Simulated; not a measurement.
# Collinear magnetic orders of CrSBr, part 2 of 2

Does CrSBr prefer parallel or opposed moments?

Plane-wave spin-polarised DFT; first run at PBEsol with U = 3.5 eV on Cr d; each input names its own settings.

So far, largest site moment (μB): step 2 (order 1, typed as ferro ++) 2.95; step 3 (start 2: antiferro +−) 2.90; step 4 (run 3 (antiferro q=(1/2,1/2,0) +−+−)) 2.90.

### 5. Start 4: antiferro q=(0,1/2,0) +−+−

Level of this step: PBEsol with U = 3.5 eV on Cr d; plane-wave spin-polarised DFT, collinear, default PAW files, self-consistent single point.

The density is converged from the given moments; the state reached depends on that start.

The shells start from the occupation matrices of the lowest run so far, in the hope that the orders share one orbital state.

This order needs a doubled cell of 12 atoms.

This run holds the same structure in another cell (a 7.081 → 3.540 Å, b 5.929 → 9.511 Å, γ 53.3 → 90.0°).

File input.yaml:

```yaml
crystal:
  lattice:
    - [3.54045614, 0.0, 0.0]
    - [0.0, 9.5109437, 0.0]
    - [0.0, 0.0, 8.39404235]
  atoms:
    - { symbol: Cr, position: [0.5, 0.0, 0.8787434], spin: 3.0 }
    - { symbol: Cr, position: [0.5, 0.5, 0.8787434], spin: -3.0 }
    - { symbol: Cr, position: [0.0, 0.25, 0.1212566], spin: 3.0 }
    - { symbol: Cr, position: [0.0, 0.75, 0.1212566], spin: -3.0 }
    - { symbol: S, position: [0.5, 0.25, 0.92950143] }
    - { symbol: S, position: [0.5, 0.75, 0.92950143] }
    - { symbol: S, position: [0.0, 0.0, 0.07049857] }
    - { symbol: S, position: [0.0, 0.5, 0.07049857] }
    - { symbol: Br, position: [0.0, 0.0, 0.66595786] }
    - { symbol: Br, position: [0.0, 0.5, 0.66595786] }
    - { symbol: Br, position: [0.5, 0.25, 0.33404214] }
    - { symbol: Br, position: [0.5, 0.75, 0.33404214] }
magnetization:
  spin_polarized: true
kpoints:
  mp_grid: { grid: [8, 3, 4] }
hamiltonian:
  xc: pbesol
  hubbard:
    occupation_matrices:
      a0_more:
        matrix:
          - [0.8643, 0.0, 0.0, -0.2078, 0.0]
          - [0.0, 0.5404, 0.0, 0.0, 0.0]
          - [0.0, 0.0, 0.98, 0.0, 0.0]
          - [-0.2078, 0.0, 0.0, 0.6327, 0.0]
          - [0.0, 0.0, 0.0, 0.0, 0.987]
      a0_less:
        matrix:
          - [0.1028, 0.0, 0.0, 0.0747, 0.0]
          - [0.0, 0.2474, 0.0, 0.0, 0.0]
          - [0.0, 0.0, 0.062, 0.0, 0.0]
          - [0.0747, 0.0, 0.0, 0.1986, 0.0]
          - [0.0, 0.0, 0.0, 0.0, 0.0626]
      a1_more:
        matrix:
          - [0.8643, 0.0, 0.0, -0.2078, 0.0]
          - [0.0, 0.5404, 0.0, 0.0, 0.0]
          - [0.0, 0.0, 0.98, 0.0, 0.0]
          - [-0.2078, 0.0, 0.0, 0.6327, 0.0]
          - [0.0, 0.0, 0.0, 0.0, 0.987]
      a1_less:
        matrix:
          - [0.1028, 0.0, 0.0, 0.0747, 0.0]
          - [0.0, 0.2474, 0.0, 0.0, 0.0]
          - [0.0, 0.0, 0.062, 0.0, 0.0]
          - [0.0747, 0.0, 0.0, 0.1986, 0.0]
          - [0.0, 0.0, 0.0, 0.0, 0.0626]
    sites:
      - { site: 0, l: d, u_eff: 3.5, starting_ns: [{ spin: up, occupation_matrix: a0_more }, { spin: down, occupation_matrix: a0_less }] }
      - { site: 1, l: d, u_eff: 3.5, starting_ns: [{ spin: up, occupation_matrix: a0_less }, { spin: down, occupation_matrix: a0_more }] }
      - { site: 2, l: d, u_eff: 3.5, starting_ns: [{ spin: up, occupation_matrix: a1_more }, { spin: down, occupation_matrix: a1_less }] }
      - { site: 3, l: d, u_eff: 3.5, starting_ns: [{ spin: up, occupation_matrix: a1_less }, { spin: down, occupation_matrix: a1_more }] }
scf:
  occupations: { method: fermi_dirac, width: 0.1 }
  lower_state_search: "off"
checkpoint:
  write: ground.run
  compress: false
  write_wavefunctions: false
  write_every: 100000
```

Run with:

```bash
> dft run input.yaml --threads 4 --pin off --max-ram 15360MiB --backend cpu --events-out ev --progress --plain --runs-dir out
```

Numbers of over 12 decimals in the logs are rounded to 6 here.

What it wrote:

```text
[...]
Crystal: 12 atoms, lattice volume = 282.653 Å³
Basis set: ecut = 420 eV, 5481 PW (Γ)
Bands: 72, of which v1, the nominal top of the filled ones, is band 54 counted from 1 (53 counted from 0)
Symmetry: 4 space group operations
[...]
k-points: 35 of 96
[...]
Starting moments: Σ|m| = 12 μB on 4 of 12 sites
[...]
Free energy (F): -27882.573400 eV
[...]
Internal energy: -27882.572483 eV  (E = F + TS)
E sigma→0 (E₀):  -27882.572941 eV
Entropy (-TS):   -0.000917 eV (-0.076 meV/atom)
Fermi energy:    5.546794 eV
[...]
--- Specified on-site occupations, and those of the state reported ---
  electrons in the specified blocks: 18.7112 specified, 18.6810 found
[...]
Occupation matrices written to <dir>
[key lines of the parts left out:]
SCF converged after 17 iterations
Magnetization: 0.0000 μB (54.0000 up, 54.0000 down)
```

Wall time 18 s (4 threads of Arm Neoverse V2, shared host); peak memory 1.6 GiB.

The run ends antiferromagnetic, with moments up to 2.94 μB, 13.8 meV an atom above the first run in free energy.

### 6. Run 5 (antiferro q=(1/2,0,0) +−+−)

To compare like with like, the orbital state of the lowest run so far is carried over.

This order needs a doubled cell of 12 atoms.

This run holds the same structure in another cell (a 3.540 → 7.081 Å, b 9.511 → 4.755 Å).

input.yaml, the sections that differ from step 5:

```yaml
crystal:
  lattice:
    - [7.08091228, 0.0, 0.0]
    - [0.0, 4.75547185, 0.0]
    - [0.0, 0.0, 8.39404235]
  atoms:
    - { symbol: Cr, position: [0.25, 0.0, 0.8787434], spin: 3.0 }
    - { symbol: Cr, position: [0.75, 0.0, 0.8787434], spin: -3.0 }
    - { symbol: Cr, position: [0.0, 0.5, 0.1212566], spin: 3.0 }
    - { symbol: Cr, position: [0.5, 0.5, 0.1212566], spin: -3.0 }
    - { symbol: S, position: [0.25, 0.5, 0.92950143] }
    - { symbol: S, position: [0.75, 0.5, 0.92950143] }
    - { symbol: S, position: [0.0, 0.0, 0.07049857] }
    - { symbol: S, position: [0.5, 0.0, 0.07049857] }
    - { symbol: Br, position: [0.0, 0.0, 0.66595786] }
    - { symbol: Br, position: [0.5, 0.0, 0.66595786] }
    - { symbol: Br, position: [0.25, 0.5, 0.33404214] }
    - { symbol: Br, position: [0.75, 0.5, 0.33404214] }
kpoints:
  mp_grid: { grid: [4, 6, 4] }
# magnetization, hamiltonian, scf, checkpoint: as in step 5
```

What it wrote:

```text
[...]
Crystal: 12 atoms, lattice volume = 282.653 Å³
Basis set: ecut = 420 eV, 5481 PW (Γ)
Bands: 72, of which v1, the nominal top of the filled ones, is band 54 counted from 1 (53 counted from 0)
Symmetry: 4 space group operations
[...]
k-points: 40 of 96
[...]
Starting moments: Σ|m| = 12 μB on 4 of 12 sites
[...]
Free energy (F): -27882.480843 eV
[...]
Internal energy: -27882.471150 eV  (E = F + TS)
E sigma→0 (E₀):  -27882.475997 eV
Entropy (-TS):   -0.009693 eV (-0.808 meV/atom)
Fermi energy:    5.253115 eV
[...]
--- Specified on-site occupations, and those of the state reported ---
  electrons in the specified blocks: 18.7112 specified, 18.6866 found
[...]
Occupation matrices written to <dir>
[key lines of the parts left out:]
SCF converged after 19 iterations
Magnetization: 0.0000 μB (54.0000 up, 54.0000 down)
```

Wall time 25 s (4 threads); peak memory 1.8 GiB.

The run ends antiferromagnetic, with moments up to 2.89 μB, 21.5 meV an atom above the first run in free energy.

### 7. Ranking

Lowest of the starts tried; no proof of the ground state. Ranking, by row:

| typed order | final state | order kept | energy over the lowest (meV an atom) | energy (meV a magnetic atom) | largest moment (μB) | net moment (μB a cell) | atoms |
| --- | --- | --- | --- | --- | --- | --- | --- |
| ferro ++ | ferromagnetic | yes | 0 | 0 | 2.95 | 6.001 | 6 |
| antiferro q=(0,1/2,0) +-+- | antiferromagnetic | yes | 13.81 | 41.42 | 2.943 | 0 | 12 |
| antiferro q=(1/2,0,0) +-+- | antiferromagnetic | yes | 21.52 | 64.56 | 2.888 | 0 | 12 |
| antiferro +- | antiferromagnetic | yes | 21.93 | 65.78 | 2.898 | 0 | 6 |
| antiferro q=(1/2,1/2,0) +-+- | antiferromagnetic | yes | 24.22 | 72.66 | 2.903 | 0 | 12 |

### 8. Do the couplings give these energies?

Couplings from a run on the lowest state (constrained moments), the nearest shells, then any above a tenth of the largest J:

| pair | distance (Å) | mean J (meV) | range within the shell (meV) |
| --- | --- | --- | --- |
| Cr–Cr | 3.54 | 8.59 | 0 |
| Cr–Cr | 3.60 | 7.86 | 0 |
| Cr–Cr | 4.76 | 2.78 | 0 |
| Cr–Cr | 5.93 | -0.153 | 0 |
| Cr–Cr | 6.16 | 0.0633 | 0 |
| Cr–Cr | 7.02 | 0.0341 | 0 |
| Cr–Cr | 7.08 | -0.689 | 0 |
| Cr–Cr | 7.63 | 0.452 | 0 |

With E = −Σ J e·e over ordered pairs, summed pair by pair out to 11.94 Å, the orders cost (meV a magnetic atom):

| typed order | self-consistent | from the couplings |
| --- | --- | --- |
| ferro ++ | 0.0 | 0.0 |
| antiferro q=(0,1/2,0) +-+- | 41.4 | 43.5 |
| antiferro q=(1/2,0,0) +-+- | 64.6 | 66.8 |
| antiferro +- | 65.8 | 67.2 |
| antiferro q=(1/2,1/2,0) +-+- | 72.7 | 79.2 |

### 9. Outcome

- lowest state found: ferromagnetic (typed ferro ++)
- largest site moment in that state: 2.95 μB
- net moment a cell in that state: 6 μB
- next state: antiferromagnetic, 41.4 meV a magnetic atom higher

What this shows: Of the runs that finished, the ferromagnetic state from the start «ferro ++» lies lowest, with moments up to 2.95 μB, 41 meV a magnetic atom below the next, an antiferromagnetic state. The moments on Cr change by no more than 3 % between the orders, so they keep their size. The couplings rank the orders as the self-consistent runs do; the largest miss is 6.49 meV, on an order at 72.7 meV.

To bear in mind: The k meshes of the cells are not all equivalent, which blurs small differences. Only 5 distinct collinear end states were compared; further patterns, canted and longer-period orders are not in the ranking. Computed site moments are spin alone, inside a sphere; measured ones hold the orbital part as well. The cell is a computed entry of a database, at its computed volume; whether it is the phase that this substance takes at low temperature was not checked, so the results belong to this structure alone.

Computed beside measured:

| quantity | measured | PBEsol with U = 3.5 eV on Cr d |
| --- | --- | --- |
| moment (Cr) (μB) | 3.56 | 2.95 (-17.1 %) |

Measured values from arxiv:2204.12461 (2022).

**Verdict.** The moment is off by -17.1 %. No cell relaxation is part of this session.

[Logs and program files are shortened in this print: banners, set-up blocks, solver, clock and traceback lines can be left out without a mark of their own.]

[Logs are printed without paths, hosts, clocks, repeated set-up lines and the standing remarks that a program may print on its own settings, such as how far it seeks lower states.]

[Hosts, paths, dates, database ids (printed as entryN), source tags and the programs' standing remarks are cut or masked in the printed files.]

[Where a cell is said to come from a database of computed structures, the database is the Materials Project.]
